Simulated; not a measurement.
# Quasiparticle gap of Te2Mo (layers cut from the bulk crystal), part 2 of 2

Aim: the quasiparticle gap of Te2Mo (layers cut from the bulk crystal), starting from HSE06.

HSE06, then G0W0 on it, plane waves, PAW. Known limits of the many-body steps: finite bands, screening cutoff and k mesh; no spin-orbit coupling in G0W0.

So far. Step 2 (HSE06 levels on the mesh and at listed points): Over mesh and listed points the gap is 1.146 eV, from k = Γ to k = (0.222, 0.222, 0.000). The least direct gap found is 1.724 eV, at k = (0.333, 0.333, 0.000). On the 6×6×1 mesh alone the same run gives 1.172 eV, so that mesh misses an edge of HSE06: 1.172 − 1.146 = +0.026 eV.

In doubt: masses and optical values from hybrid runs of this build are listed as unsure, which bears on the screening that GW takes from such a start.

## 3. One-shot GW

G0W0 replaces the xc potential by a self-energy built once from the orbitals of the start. Levels are corrected in the window of bands that the input names, at points of the mesh.

This step: G0W0 on HSE06, plane waves, PAW.

Contents of input.yaml:

```yaml
crystal:
  lattice:
    - [3.4389077306, 0.0, 0.0]
    - [-1.7194538653, 2.978181456, 0.0]
    - [0.0, 0.0, 43.8]
  atoms:
    - { symbol: Te, position: [0.3333333333, 0.6666666667, 0.3824180727] }
    - { symbol: Mo, position: [0.6666666667, 0.3333333333, 0.4238418147] }
    - { symbol: Te, position: [0.3333333333, 0.6666666667, 0.4653490213] }
    - { symbol: Te, position: [0.6666666667, 0.3333333333, 0.5346509787] }
    - { symbol: Mo, position: [0.3333333333, 0.6666666667, 0.5761581853] }
    - { symbol: Te, position: [0.6666666667, 0.3333333333, 0.6175819273] }
  periodic: [true, true, false]
kpoints:
  mp_grid: { grid: [9, 9, 1] }
hamiltonian:
  xc: hse06
scf:
  occupations: { method: fixed }
gw:
  n_empty_bands: 473
  ecut_chi: 60
  qp_bands: [v2, c2]
  qp_kpoints: band_edges
  screening: { model: contour_deformation }
```

Started as:

```
$ dft run input.yaml --threads 32 --pin off --max-ram 129024MiB --backend cuda --events-out ev --progress --plain --runs-dir out --devices 1 --max-vram 157GiB  # rebuilt from the run's record
```

Numbers of over 12 decimals in the logs are rounded to 6 here.

Log:

```text
GPUs: using 1 of 1 available (devices: 1).
[...]
Crystal: 6 atoms, lattice volume = 448.586 Å³
Basis set: ecut = 420 eV, 8715 PW (Γ)
Bands: 56, of which v1, the nominal top of the filled ones, is band 46 counted from 1 (45 counted from 0)
Symmetry: 12 space group operations
[...]
k-points: 12 of 81
[...]
SCF iter   1: F=—  HF=-37833.142725 eV  |F-HF|=—  |Δ(HF+E_count)|=         —  Δρ=2.93e-3  dr2=1.17e-1  ethr=1.77e-3  ⟨swp⟩=13.2  Hψ=3069  notcnv=0
[...]
SCF iter   2: F=—  HF=-37833.383820 eV  |F-HF|=—  |Δ(HF+E_count)|=   2.41e-1  Δρ=5.75e-3  dr2=3.14e0  ethr=1.27e-4  ⟨swp⟩=5.9  Hψ=2004  notcnv=0  defer=3
[...]
SCF iter   6: F=-37833.151331 eV  HF=-37833.151344 eV  |F-HF|=1.26e-5  |Δ(HF+E_count)|=   1.33e-4  Δρ=1.07e-4  dr2=4.81e-5  ethr=1.15e-6  ⟨swp⟩=4.2  Hψ=1577  notcnv=0  defer=11
SCF 1 stopped early in 6 iterations: F = -37833.151331 eV  dr2 = 4.81e-5
[...]
Frozen-core exchange: fock
SCF iter   1: F=—  HF=-37855.008042 eV  |F-HF|=—  |Δ(HF+E_count)|=         —  Δρ=5.84e-3  dr2=3.43e-1  ethr=5.23e-7  ⟨swp⟩=11.8  Hψ=3714  notcnv=0
[...]
SCF iter   2: F=—  HF=-37855.194734 eV  |F-HF|=—  |Δ(HF+E_count)|=   1.87e-1  Δρ=1.02e-2  dr2=1.89e0  ethr=5.23e-7  ⟨swp⟩=7.2  Hψ=3455  notcnv=0  recentre
[...]
hybrid outer 1: dexx = +1.659e-2 eV, tail = 2.17e-4 eV
[...]
SCF 3 converged in 4 iterations: F = -37854.967481 eV  dr2 = 5.38e-9
[...]
E_smearing   = -0.000000  (= −TS)
  E_closure    = -0.000000  (closes the sum)
  Σ components = -37854.967481   (vs F -37854.967481, Δ=-5.82e-11)
--- Band table (eV; the first three rows and the last of 12) ---
[... rows of the band table ...]
  the weakly bound empty levels are not read free of the cell's end (exact_exchange)
  guard bands above this table: 6 of the run's 56 bands. The solve was not asked for them (output.publish_guard_bands: true or output.eigenvalues: true publishes all)
--- G₀W₀: contour deformation, 7 samples at zero and on the imaginary axis and 2 off it, 81 q-points, 473 empty bands' worth ---
  eigenvalues of the whole cell's RPA ε∞ on this k-mesh (on a slab, of 1 + 4πα/V) = 1.2752, 5.5265, 5.5265; static W/v taken at q = 0 is 0.344075
  gw.qp_kpoints: band_edges: 10 of 12 stored k-points solved, in 1 pass; an edge of the gap read off the rows below is read off those points alone
    valence top: of the k-points left out ik 5 came nearest to being solved in a further pass, in band 46 (counted from 1, as in the quasiparticle table): it holds the edge there only if its correction is more favourable than any solved in that band by at least 0.523 eV; those differ by 0.156 eV
    conduction bottom: of the k-points left out ik 2 came nearest to being solved in a further pass, in band 47 (counted from 1, as in the quasiparticle table): it holds the edge there only if its correction is more favourable than any solved in that band by at least 0.588 eV; those differ by 0.181 eV
    ik  band        ε_KS         Σx   Σc(E_QP)       V_xc       Z   E_QP_lin       E_QP  E_QP is
     0    45     -6.0135   -19.8239     1.0522   -19.2548  0.7497    -5.5341    -5.5304  root
     0    46     -4.8313   -18.0594     0.5987   -17.7553  0.7636    -4.5378    -4.5367  root
     0    47     -1.2596   -12.5705    -3.5960   -16.5289  0.7507    -0.8936    -0.8973  root
     0    48     -1.2596   -12.5705    -3.5960   -16.5289  0.7507    -0.8936    -0.8973  root
     1    45     -5.9738   -17.9256     1.1135   -17.1173  0.7519    -5.6704    -5.6686  root
     1    46     -4.9891   -17.7946     0.7361   -17.3367  0.7677    -4.7121    -4.7110  root
     1    47     -1.8861   -12.8108    -3.5805   -16.7808  0.7561    -1.4921    -1.4967  root
     1    48     -1.8036   -12.3803    -3.5664   -16.3331  0.7514    -1.4128    -1.4171  root
     3    45     -5.8376   -17.9101     1.1984   -17.0287  0.7551    -5.5224    -5.5206  root
     3    46     -5.6796   -18.1700     1.0927   -17.4171  0.7551    -5.3417    -5.3397  root
     3    47     -3.2443   -13.6679    -3.5525   -17.6590  0.7470    -2.8016    -2.8057  root
     3    48     -2.8983   -13.4607    -3.6701   -17.5506  0.7435    -2.4741    -2.4785  root
     4    45     -5.5271   -16.8042     1.1082   -15.9085  0.7704    -5.3154    -5.3146  root
     4    46     -5.2455   -17.1184     0.9862   -16.3744  0.7716    -5.0042    -5.0033  root
     4    47     -3.0122   -15.7895    -3.6867   -20.0194  0.7306    -2.4617    -2.4690  root
     4    48     -2.9255   -15.5804    -3.7143   -19.8215  0.7310    -2.3916    -2.3988  root
     6    45     -5.8762   -18.7017     1.1125   -17.9883  0.7402    -5.4801    -5.4771  root
     6    46     -5.7271   -18.7680     1.0540   -18.1124  0.7448    -5.3315    -5.3287  root
     6    47     -3.5777   -13.1261    -3.1626   -16.7151  0.7588    -3.1480    -3.1513  root
     6    48     -3.0856   -13.0945    -3.3858   -16.9043  0.7529    -2.6577    -2.6616  root
     7    45     -5.6183   -17.6241     0.9366   -16.9915  0.7510    -5.3158    -5.3142  root
     7    46     -5.4451   -17.8227     0.8995   -17.2380  0.7543    -5.1319    -5.1303  root
     7    47     -3.4188   -13.9293    -3.3829   -17.7739  0.7488    -2.9529    -2.9571  root
     7    48     -2.9600   -14.1309    -3.5435   -18.1323  0.7421    -2.4971    -2.5021  root
     8    45     -5.5217   -16.8676     0.8522   -16.2548  0.7562    -5.2833    -5.2824  root
     8    46     -5.2688   -17.3732     0.7685   -16.8825  0.7578    -4.9922    -4.9910  root
     8    47     -3.0344   -15.4063    -3.7093   -19.6324  0.7324    -2.5110    -2.5175  root
     8    48     -2.9151   -15.4835    -3.7789   -19.7729  0.7297    -2.3975    -2.4045  root
     9    45     -5.6863   -18.2320     0.8963   -17.7023  0.7408    -5.3221    -5.3197  root
     9    46     -5.5168   -18.3679     0.8511   -17.8869  0.7445    -5.1490    -5.1467  root
     9    47     -3.6840   -13.4598    -3.1593   -17.0623  0.7566    -3.2374    -3.2409  root
     9    48     -3.0454   -13.2767    -3.4101   -17.1109  0.7503    -2.6173    -2.6214  root
    10    45     -5.4925   -17.5650     0.6739   -17.2037  0.7441    -5.1814    -5.1798  root
    10    46     -5.2651   -17.9821     0.5720   -17.7520  0.7453    -4.9249    -4.9232  root
    10    47     -3.2798   -14.4546    -3.4824   -18.4126  0.7438    -2.7995    -2.8042  root
    10    48     -3.0056   -15.0893    -3.7214   -19.2984  0.7335    -2.5120    -2.5179  root
    11    45     -5.2990   -17.6334     0.5033   -17.4483  0.7436    -4.9823    -4.9808  root
    11    46     -5.0520   -18.1232     0.3817   -18.0961  0.7437    -4.6990    -4.6973  root
    11    47     -3.3304   -15.1784    -3.5641   -19.2496  0.7376    -2.8179    -2.8233  root
    11    48     -3.3304   -15.1784    -3.5641   -19.2496  0.7376    -2.8179    -2.8233  root
```

Wall time 64 s (1 × NVIDIA GB200 with 32 threads of Arm Neoverse V2, shared host); peak memory 4.3 GiB; 3.7 min of CPU time.

Numbers from this step:

```
bands summed                                    : 519
plane waves in the screening matrix             : 463
q-points in the mesh                            : 81
G0W0 gap over the corrected points              : 1.296 eV
k of the valence top                            : 0, 0, 0
k of the conduction bottom                      : 0.2222, 0.2222, 0
starting gap on the mesh                        : 1.147 eV
Z at the valence top                            : 0.7636
Z at the conduction bottom                      : 0.7566
least direct G0W0 gap over the corrected points : 1.874 eV
```

Over 10 of 12 irreducible mesh points the G0W0 gap is 1.296 eV, from k = Γ to k = (0.222, 0.222, 0.000). The HSE06 gap of this run on the mesh is 1.147 eV. The two states that bound the G0W0 gap lie that far apart at the start, so the correction of the gap is 1.296 − 1.147 = +0.149 eV. The start of this run differs from the step before in mesh (6×6×1 and 9×9×1).

Labels follow the order of the start: v1 is the top filled band, c1 the lowest empty one; levels that stay degenerate share a row, the window can cut a multiplet, doubted levels are not marked in this list, bands outside the window were not corrected, and the list may be a part of the corrected levels. The levels before and after the correction (eV, zero at the valence-band top of each column):

|  | conduction bottom | valence top |
| --- | --- | --- |
| HSE06 | 1.15 | 0.00 |
| G0W0 | 1.30 | 0.00 |

|  | level | occupation | energy (eV) |
| --- | --- | --- | --- |
| HSE06 | Γ v2 | 2 | -1.182 |
| HSE06 | Γ v1 | 2 | 0.000 |
| HSE06 | Γ c1-c2 | 0 | 3.572 |
| HSE06 | (0.222 0.222 0) v2 | 2 | -0.855 |
| HSE06 | (0.222 0.222 0) v1 | 2 | -0.685 |
| HSE06 | (0.222 0.222 0) c1 | 0 | 1.147 |
| HSE06 | (0.222 0.222 0) c2 | 0 | 1.786 |
| G0W0 | Γ v2 | 2 | -0.994 |
| G0W0 | Γ v1 | 2 | 0.000 |
| G0W0 | Γ c1-c2 | 0 | 3.639 |
| G0W0 | (0.222 0.222 0) v2 | 2 | -0.783 |
| G0W0 | (0.222 0.222 0) v1 | 2 | -0.610 |
| G0W0 | (0.222 0.222 0) c1 | 0 | 1.296 |
| G0W0 | (0.222 0.222 0) c2 | 0 | 1.915 |

The parts of the quasiparticle energy for the two states that bound the G0W0 gap, in eV on the run's own scale (QP = start + Σx + Σc − Vxc, with Σc at the quasiparticle energy):

```csv
edge,k,band,start,Σx,Σc,Vxc,Z,QP
valence top,Γ,46,−4.831,−18.059,0.599,−17.755,0.764,−4.537
conduction bottom,"(0.222, 0.222, 0.000)",47,−3.684,−13.460,−3.159,−17.062,0.757,−3.241
```

For a hybrid start, Vxc holds its share of exact exchange.

## 4. The runs together

Each gap is the least one over the points named; times are wall times on shared hosts, not benchmarks. A G0W0 time includes the run's own self-consistent start. Runs with listed points see these and the mesh alone, so an edge that moves elsewhere is missed.

| level | mesh | files, cutoff | bands summed, screening | points | gap (eV) | valence top | conduction bottom | least direct gap (eV) | time |
| --- | --- | --- | --- | --- | --- | --- | --- | --- | --- |
| HSE06 | 6×6×1 | soft_2 PAW, 420 eV | - | mesh and listed points | 1.146 | Γ | (0.222, 0.222, 0.000) | 1.724 | 6.9 s |
| G0W0@HSE06 | 9×9×1 | soft_2 PAW, 420 eV | 519, 60 eV | 10 of 12 irreducible mesh points | 1.296 | Γ | (0.222, 0.222, 0.000) | 1.874 | 64 s |

## 5. What came out

```
HSE06 gap over mesh and listed points                : 1.146 eV, from k = Γ to k = (0.222, 0.222, 0.000)
G0W0@HSE06 gap over 10 of 12 irreducible mesh points : 1.296 eV, from k = Γ to k = (0.222, 0.222, 0.000)
GW settings                                          : 9×9×1 mesh, 473 empty bands, screening to 60 eV
known limits                                         : finite bands, screening cutoff and k mesh; no spin-orbit coupling in G0W0
```

In words: Over 10 of 12 irreducible mesh points the G0W0 gap is 1.296 eV, from k = Γ to k = (0.222, 0.222, 0.000). The HSE06 gap of this run on the mesh is 1.147 eV. The two states that bound the G0W0 gap lie that far apart at the start, so the correction of the gap is 1.296 − 1.147 = +0.149 eV. The valence state moves by −4.537 − (−4.831) = +0.294 eV and the conduction state by −3.241 − (−3.684) = +0.443 eV, on the run's own scale; how far single levels stand from their limit in bands is not shown. Both edges that HSE06 shows over mesh and listed points lie at k points of the 9×9×1 mesh. Levels at other points were not corrected, so a lower G0W0 gap elsewhere in the zone is not ruled out. No second run with other bands and screening cutoff is shown, so the distance to the basis limit is not known. On another start, G0W0@PBEsol runs of this series (9×9×1 mesh, soft_2 PAW; not shown as steps) give 1.118 eV with 461 bands and 55 eV and 1.197 eV with 1064 bands and 100 eV. G0W0 on other starts in this series, not shown as steps and not all at these settings: 1.118 eV on PBEsol (9×9×1, soft_2 PAW, 461 bands, 55 eV). Two runs of this series at another level, not shown as steps, test spin-orbit coupling. PBEsol+SOC against PBEsol: 0.743 − 0.738 = +0.005 eV, with the same mesh, set of files (read in its fully relativistic form for the spin-orbit run) and cutoff, and both edges at the same k points. The spin-orbit run sees mesh and listed points alone, so its gap is an upper bound: the coupling can move an edge off these points, and the change over the zone, its sign included where it is small, is not known. What spin-orbit coupling does to the G0W0 levels was not computed, so no sum with the G0W0 gap is formed. The G0W0 runs are scalar-relativistic. No pair of G0W0 runs that differ in the mesh alone is shown (9×9×1 is a supercell whose nearest images lie 31 Å apart), so the error from the mesh is not known here. G0W0 is shown with one set of atomic data (soft_2 PAW), so the error from the files is not known here.

[Paths, hosts, dates, memory and timing lines, banners, echoed tables and standing remarks are left out of the program output.]

[Logs are printed without paths, hosts, clocks, repeated set-up lines and the standing remarks that a program may print on its own settings, such as how far it seeks lower states.]

[Runs of the session that timed out or met a known fault of the program may be left out.]

[Cells called generated may have been cut or substituted from an entry of the Crystallography Open Database or the Materials Project.]

[Hosts, paths, dates, database ids (printed as entryN), source tags and the programs' standing remarks are cut or masked in the printed files.]
